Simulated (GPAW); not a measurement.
## Second-order optical response of RbBH4

Aim: the second-order susceptibility of RbBH4, which has no centre of inversion.

Method: DFT, LDA, plane-wave PAW (GPAW data sets), scalar-relativistic, independent-particle second-harmonic generation, in GPAW 26.7.0.

## Step 1: Starting point

It takes space group C222 (No. 21, orthorhombic). The conventional cell has a = 5.134 Å, b = 5.368 Å, c = 3.910 Å, α = 90.00°, β = 90.00°, γ = 90.00°. Nearest to Rb lie 8 H at 2.42 to 2.49 Å and 4 B at 3.23 Å. Nearest to B lie 8 H at 1.12 to 2.90 Å and 4 Rb at 3.23 Å. Nearest to H lie 1 B at 1.12 Å and 4 H at 1.79 to 1.92 Å and 2 Rb at 2.42 to 2.49 Å. Farther neighbours are not listed.

Structure file:

```
Rb B H
1.0
     2.56715   -2.68395    0.00000
     2.56715    2.68395    0.00000
     0.00000    0.00000    3.90980
Rb B H
1 1 4
Cartesian
  0.0000 0.0000 0.0000
  2.5671 0.0000 1.9549
  3.1884 0.6441 1.2785
  1.9459 -0.6441 1.2785
  1.9459 0.6441 2.6313
  3.1884 -0.6441 2.6313
```

## Step 2: Ground state

First the ground state: is it a metal or has it a gap?

This step: DFT, LDA, plane-wave PAW (GPAW data sets), scalar-relativistic, ground state (GPAW 26.7.0).

Input file gs.py:

```python
from ase import Atoms
from ase.dft.bandgap import bandgap
from gpaw import GPAW, PW, FermiDirac

atoms = Atoms(['Rb', 'B', 'H', 'H', 'H', 'H'],
              cell=[[2.567150000000, -2.683950000000, 0.000000000000],
                    [2.567150000000, 2.683950000000, 0.000000000000],
                    [0.000000000000, 0.000000000000, 3.909800000000]],
              scaled_positions=[[0.000000000000, 0.000000000000, 0.000000000000],
                                [0.500000000000, 0.500000000000, 0.500000000000],
                                [0.501000000000, 0.741000000000, 0.327000000000],
                                [0.499000000000, 0.259000000000, 0.327000000000],
                                [0.259000000000, 0.499000000000, 0.673000000000],
                                [0.741000000000, 0.501000000000, 0.673000000000]],
              pbc=[True, True, True])
atoms.calc = GPAW(mode=PW(450), xc='LDA', kpts={'size': (6, 6, 6), 'gamma': True},
                  occupations=FermiDirac(0.05), maxiter=150, txt='gs.txt')
print('energy (eV)', atoms.get_potential_energy())
print('Fermi level (eV)', atoms.calc.get_fermi_level())
print('valence electrons', atoms.calc.get_number_of_electrons())
print('gap (eV)', bandgap(atoms.calc, output=None)[0])
print('direct gap (eV)', bandgap(atoms.calc, direct=True, output=None)[0])
atoms.calc.write('gs.gpw')
```

Started as:

```console
$ OMP_NUM_THREADS=1 python gs.py
```

Numbers of over 12 decimals in the logs are rounded to 6 here.

The log of the run:

```text
__  _  _
 | _ |_)|_||  |
 |__||  | ||/\| - 26.7.0

Versions:
  Python: 3.12.14
  ASE:    3.29.0
  Numpy:  2.5.5
  Scipy:  1.18.1
  Libxc:  7.0.0

Input parameters:
  mode=PW(ecut=450.000000),
  kpts=MonkhorstPack(size=(6, 6, 6), gamma=True),
  maxiter=150,
  occupations=Occupations(name='fermi-dirac', width=0.05, fixmagmom=False),
  xc=XC(name='LDA')

Diagonalizing LCAO Hamiltonian
Converting LCAO to pw mode

[...]
|         11 |        11.415 |     0.000 |
|         12 |        11.705 |     0.000 |

Gap: 4.893 eV
Transition (v -> c):
  (s=0, k=0, n=7, [0.00, 0.00, 0.00]) -> (s=0, k=39, n=8, [0.50, 0.00, 0.50])
Direct/indirect transitions are different
Direct gap: 5.048 eV
Transition at: (s=0, k=39, n=7, [0.50, 0.00, 0.50])

--- standard output ---
energy (eV) -23.497013
Fermi level (eV) 2.774162
valence electrons 16.0
gap (eV) 4.892951
direct gap (eV) 5.048040
[key lines of the parts left out:]
Converged in 8 steps
Free energy:     -23.497013
dipole moment: (-19.523179, 0.000000, -14.867017)  # |e|*Ang
```

The job ended after 11 s (1 thread of Intel Xeon Platinum 8488C (Sapphire Rapids), shared host; peak memory 0.16 GiB).

This step gave:

| Item | Value |
| --- | --- |
| energy | -23.50 eV |
| Fermi energy | 2.774 eV |
| gap on the k-mesh | 4.893 eV |
| direct gap on the mesh | 5.048 eV |
| electrons | 16 |

There is a gap, 4.89 eV on this mesh (points off the mesh can give less).

## Step 3: Momentum matrix elements

First the matrix elements, on the mesh without point-group folding.

This step: DFT, LDA, plane-wave PAW (GPAW data sets), scalar-relativistic, bands at fixed density, momentum matrix elements (GPAW 26.7.0).

Input file nlo.py:

```python
from ase.dft.bandgap import bandgap
from gpaw import GPAW, FermiDirac
from gpaw.nlopt.matrixel import make_nlodata

calc = GPAW('gs.gpw').fixed_density(kpts={'size': (6, 6, 6), 'gamma': False}, nbands=36, convergence={'bands': 30},
                                    occupations=FermiDirac(0.001), symmetry={'point_group': False, 'time_reversal': True}, txt='nlo.txt')
print('gap (eV)', bandgap(calc, output=None)[0])
print('direct gap (eV)', bandgap(calc, direct=True, output=None)[0])
print('top band over the Fermi level (eV)', min(calc.get_eigenvalues(kpt=k)[29] for k in range(len(calc.get_ibz_k_points()))) - calc.get_fermi_level())
calc.write('nlo.gpw', mode='all')
make_nlodata('nlo.gpw', ni=0, nf=30).write('mml.npz')
```

Started as:

```console
$ OMP_NUM_THREADS=1 python nlo.py
```

The log of the run:

```text
Diagonalizing LCAO Hamiltonian
Converting LCAO to pw mode
convergence criteria:
- Maximum integral of absolute [eigenst]ate change: 4e-08 eV^2 / valence electron
maximum number of iterations: 150

SCF iterations
|iter     |      energy | eigst |  dens |
|iter:   1||             | +3.20 |       |
|iter:   2||             | +1.60 |       |
|iter:   3||             | -0.09 |       |
[...]
|iter:   8||             | -6.61 |       |
|iter:   9||             | -7.24 |       |
|iter:  10||             | -7.74c|       |
SCF steps: 10
  __  _  _
 | _ |_)|_||  |
[...]
Versions:
  Python: 3.12.14
  ASE:    3.29.0
  Numpy:  2.5.5
  Scipy:  1.18.1
  Libxc:  7.0.0

Input parameters:
  mode=PW(ecut=450.000000),
  convergence={'bands': 30},
  gpts=array([20, 20, 20]),
  kpts=MonkhorstPack(size=(6, 6, 6), gamma=False),
  maxiter=150,
  nbands=36,
  occupations=Occupations(name='fermi-dirac', width=0.001, fixmagmom=False),
  parallel={},
  symmetry=Symmetry(point_group=False),
  xc=XC(name='LDA')

--- standard output ---
gap (eV) 5.400972
direct gap (eV) 5.447803
top band over the Fermi level (eV) 24.800425
At least 0.01 GB of memory is required on master.
Calculating momentum matrix elements for spin channel 0.
8.100906s |----------------------------------------| Time: 3.664s
```

Wall time 59 s (1 thread); peak memory 0.26 GiB.

Numbers from this step:

```
direct gap on the mesh : 5.448 eV
```

## Step 4: Second-harmonic generation

χ(2) couples two photons to one and vanishes in a crystal with a centre of inversion.

This step: DFT, LDA, plane-wave PAW (GPAW data sets), scalar-relativistic, independent-particle second-harmonic generation (GPAW 26.7.0).

Input file shg.py:

```python
import numpy as np
from gpaw.mpi import world
from gpaw.nlopt.basic import NLOData
from gpaw.nlopt.shg import get_shg

nlodata = NLOData.load('mml.npz', comm=world)
w = np.linspace(0.05, 6, 121)
for pol in ['xyz', 'yxz', 'zxy']:
    x = get_shg(nlodata, freqs=w, eta=0.05, pol=pol, eshift=0, gauge='lg', out_name=f'shg_{pol}.npy')
    np.savetxt(f'shg_{pol}.txt', np.c_[w, x[1].real * 1e12, x[1].imag * 1e12], fmt='%.5g', header='eV, Re and Im chi(2) in pm/V')
```

Started as:

```console
$ OMP_NUM_THREADS=1 python shg.py
```

The log of the run:

```text

--- standard output ---
Calculating SHG spectrum (in 1 cores).
Calculation in the lg gauge for element xyz.
At least 26.70 MB of memory is required.
21.260631s |----------------------------------------| Time: 13.256s

Calculating SHG spectrum (in 1 cores).
Calculation in the lg gauge for element yxz.
At least 26.70 MB of memory is required.
26.253299s |----------------------------------------| Time: 10.986s

Calculating SHG spectrum (in 1 cores).
Calculation in the lg gauge for element zxy.
At least 26.70 MB of memory is required.
21.048122s |----------------------------------------| Time: 11.952s
```

Elapsed: 37 s, on 1 thread; peak memory 0.1 GiB.

This step gave:

- largest chi(2) component at low energy: 1.131 pm/V
- largest chi(2) at a resonance: 65.74 pm/V

Sum at mesh points, not converged in k. The |χ(2)(−2ω;ω,ω)| by pump photon energy:

| pump photon energy (eV) | xyz (pm/V) | yxz (pm/V) | zxy (pm/V) |
| --- | --- | --- | --- |
| 0.2 | 1.04 | 1.04 | 1.14 |
| 0.4 | 1.04 | 1.05 | 1.15 |
| 0.6 | 1.05 | 1.05 | 1.17 |
| 0.8 | 1.07 | 1.06 | 1.21 |
| 1.0 | 1.08 | 1.07 | 1.25 |
| 1.2 | 1.10 | 1.08 | 1.31 |
| 1.4 | 1.11 | 1.08 | 1.39 |
| 1.6 | 1.12 | 1.07 | 1.49 |
| 1.8 | 1.12 | 1.03 | 1.61 |
| 2.0 | 1.08 | 0.930 | 1.78 |
| 2.2 | 0.963 | 0.710 | 2.01 |
| 2.4 | 0.676 | 0.294 | 2.33 |
| 2.6 | 0.474 | 1.90 | 2.85 |
| 2.8 | 3.89 | 6.38 | 5.24 |
| 3.0 | 8.18 | 5.18 | 1.14 |
| 3.2 | 12.4 | 17.6 | 4.55 |
| 3.4 | 12.8 | 17.3 | 21.6 |
| 3.6 | 24.8 | 28.2 | 20.5 |
| 3.8 | 23.9 | 21.1 | 10.3 |
| 4.0 | 41.1 | 40.6 | 22.7 |
| 4.2 | 44.3 | 54.3 | 24.4 |
| 4.4 | 54.1 | 64.1 | 4.88 |
| 4.6 | 24.3 | 37.7 | 12.0 |
| 4.8 | 29.5 | 31.0 | 21.6 |
| 5.0 | 46.2 | 52.8 | 7.75 |
| 5.2 | 18.4 | 29.6 | 12.6 |
| 5.4 | 23.0 | 32.4 | 11.3 |
| 5.6 | 41.4 | 32.1 | 4.41 |
| 5.8 | 46.6 | 34.4 | 17.7 |
| 6.0 | 15.5 | 42.3 | 27.1 |

## Step 5: Scissors in SHG of 1 eV

The gap is opened by hand; the transitions move up and the static response falls.

Input file shg.py:

```python
import numpy as np
from gpaw.mpi import world
from gpaw.nlopt.basic import NLOData
from gpaw.nlopt.shg import get_shg

nlodata = NLOData.load('mml.npz', comm=world)
w = np.linspace(0.05, 6, 121)
for pol in ['xyz', 'yxz']:
    x = get_shg(nlodata, freqs=w, eta=0.1, pol=pol, eshift=1, gauge='lg', out_name=f'shg_{pol}.npy')
    np.savetxt(f'shg_{pol}.txt', np.c_[w, x[1].real * 1e12, x[1].imag * 1e12], fmt='%.5g', header='eV, Re and Im chi(2) in pm/V')
```

Started as:

```console
$ OMP_NUM_THREADS=1 python shg.py
```

The log of the run:

```text

--- standard output ---
Calculating SHG spectrum (in 1 cores).
Calculation in the lg gauge for element xyz.
At least 26.70 MB of memory is required.
21.788180s |----------------------------------------| Time: 11.034s

Calculating SHG spectrum (in 1 cores).
Calculation in the lg gauge for element yxz.
At least 26.70 MB of memory is required.
25.934060s |----------------------------------------| Time: 11.400s
```

The job ended after 23 s (1 thread; peak memory 0.1 GiB).

Numbers from this step:

| Item | Value |
| --- | --- |
| largest chi(2) component at low energy | 0.8254 pm/V |
| largest chi(2) at a resonance | 44.74 pm/V |

Sum at mesh points, not converged in k. The |χ(2)(−2ω;ω,ω)| by pump photon energy:

| pump photon energy (eV) | xyz (pm/V) | yxz (pm/V) |
| --- | --- | --- |
| 0.2 | 0.820 | 0.827 |
| 0.4 | 0.824 | 0.831 |
| 0.6 | 0.832 | 0.837 |
| 0.8 | 0.842 | 0.846 |
| 1.0 | 0.856 | 0.857 |
| 1.2 | 0.872 | 0.870 |
| 1.4 | 0.891 | 0.883 |
| 1.6 | 0.912 | 0.896 |
| 1.8 | 0.932 | 0.906 |
| 2.0 | 0.950 | 0.909 |
| 2.2 | 0.961 | 0.896 |
| 2.4 | 0.954 | 0.852 |
| 2.6 | 0.909 | 0.745 |
| 2.8 | 0.784 | 0.526 |
| 3.0 | 0.540 | 0.674 |
| 3.2 | 1.30 | 3.11 |
| 3.4 | 4.07 | 5.40 |
| 3.6 | 6.43 | 6.58 |
| 3.8 | 10.9 | 15.6 |
| 4.0 | 12.8 | 16.6 |
| 4.2 | 22.2 | 22.9 |
| 4.4 | 27.7 | 25.6 |
| 4.6 | 31.4 | 37.8 |
| 4.8 | 36.1 | 44.5 |
| 5.0 | 33.8 | 37.4 |
| 5.2 | 25.7 | 24.2 |
| 5.4 | 30.1 | 30.6 |
| 5.6 | 30.4 | 36.8 |
| 5.8 | 20.8 | 22.0 |
| 6.0 | 21.0 | 18.5 |

The low-energy χ(2) yxz goes from 1.04 to 0.825 pm/V, at about the same cost with the bands' step included (this step alone took 23 s, against 37 s).

## Step 6: Summary of results

* largest chi(2) component at low energy (second-harmonic generation, zxy): 1.13 pm/V
* largest chi(2) component at low energy (scissors in SHG of 1 eV, yxz): 0.825 pm/V

What this shows: χ(2) at low energy, read on the largest component that both runs hold, moves in “scissors in SHG of 1 eV” (-21 %). The largest component at low energy is 1.13 pm/V; the highest resonance of the components run reaches 66 pm/V on the program's fine grid, a height that hangs on mesh and broadening. Heights and fine structure depend on the k-mesh and the broadening typed. These are independent-particle sums without local fields or excitons; the scissors shift is typed, and χ(2) falls as the gap grows. Second-order sums converge slowly in k, and this mesh is coarse, so single components can be off by a large factor. Besides steps told in other documents, this task had 1 run with a known fault of program or setting; those not told in a step above aren't shown.

[Machine, clock and banner lines and Python warnings are left out of the logs.]

[Logs are printed without paths, hosts, clocks, repeated set-up lines and the standing remarks that a program may print on its own settings, such as how far it seeks lower states.]

[Hosts, paths, dates, database ids (printed as entryN), source tags and the programs' standing remarks are cut or masked in the printed files.]
